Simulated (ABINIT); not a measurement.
LiHF2 (C2/m), treated twice.

```
Li H F
1.0
     2.54750   -1.53490    0.00000
     2.54750    1.53490    0.00000
    -2.52694    0.00000    4.20152
Li H F
1 1 2
Direct
  0.00000 0.00000 0.00000
  0.00000 0.00000 0.50000
  0.20980 0.20980 0.75070
  0.79020 0.79020 0.24930
```

The cell and positions are those that the Materials Project relaxed with its own functionals (PBE, PBE+U or r2SCAN), kept fixed.

The first (ABINIT, G0W0 on PBEsol, norm-conserving files, 4×4×2 mesh, 30 bands, screening to 106.1 eV, Godby-Needs plasmon pole) moved the gap on the mesh from 8.41 eV to 12.64 eV.

**Question.** What gap does the second give (ABINIT, evGW0 on PBEsol, norm-conserving files, 4×4×2 mesh, 30 bands, screening to 106.1 eV, Godby-Needs plasmon pole, carried to self-consistency)?

13.23 eV, that is +0.59 eV from the first. Updating the levels in G widens the gap a little.

The 4×4×2 mesh is coarse for this cell, which bears on the long-range parts of exchange and screening.

Measured cost of this study's runs, whether or not they are used above (ABINIT, PBEsol, LiHF2, 4 atoms, cutoff 36 Ha), all on 4 MPI ranks of Arm Neoverse V1, shared host:

| run | k-mesh | bands | screening cutoff | frequencies | runs | wall time |
| --- | --- | --- | --- | --- | --- | --- |
| SCF | 8×8×6 | – | – | – | 1 | 30 s |
| states at fixed density | 4×4×2 | 34 | – | – | 1 | 5.9 s |
| screening | 4×4×2 | 30 | 3.9 Ha | plasmon pole | 1 | 6.1 s |
| G0W0 self-energy | 4×4×2 | 30 | 3.9 Ha | plasmon pole | 1 | 2.9 s |
| evGW0 self-energy, one cycle | 4×4×2 | 30 | 3.9 Ha | plasmon pole | 3 | 24 s each |

Each time is that of one step. Some steps read the files of earlier runs, which need not all be listed here.

[Paths, hosts, dates, memory and timing lines, banners, echoed tables and standing remarks are left out of the program output.]

[Logs are printed without paths, hosts, clocks, repeated set-up lines and the standing remarks that a program may print on its own settings, such as how far it seeks lower states.]

[Runs of the session that timed out or met a known fault of the program may be left out.]

[Hosts, paths, dates, database ids (printed as entryN), source tags and the programs' standing remarks are cut or masked in the printed files.]

[G0W0 gaps are taken among the corrected bands and points alone; a level outside them can change the order at an edge.]

[Where the unnamed code stands beside ABINIT at settings called matched, ABINIT's density can come from a denser mesh and the files from another edition; pairs whose starting gaps differed by over 0.03 eV were left out, so agreement reads better than it is.]
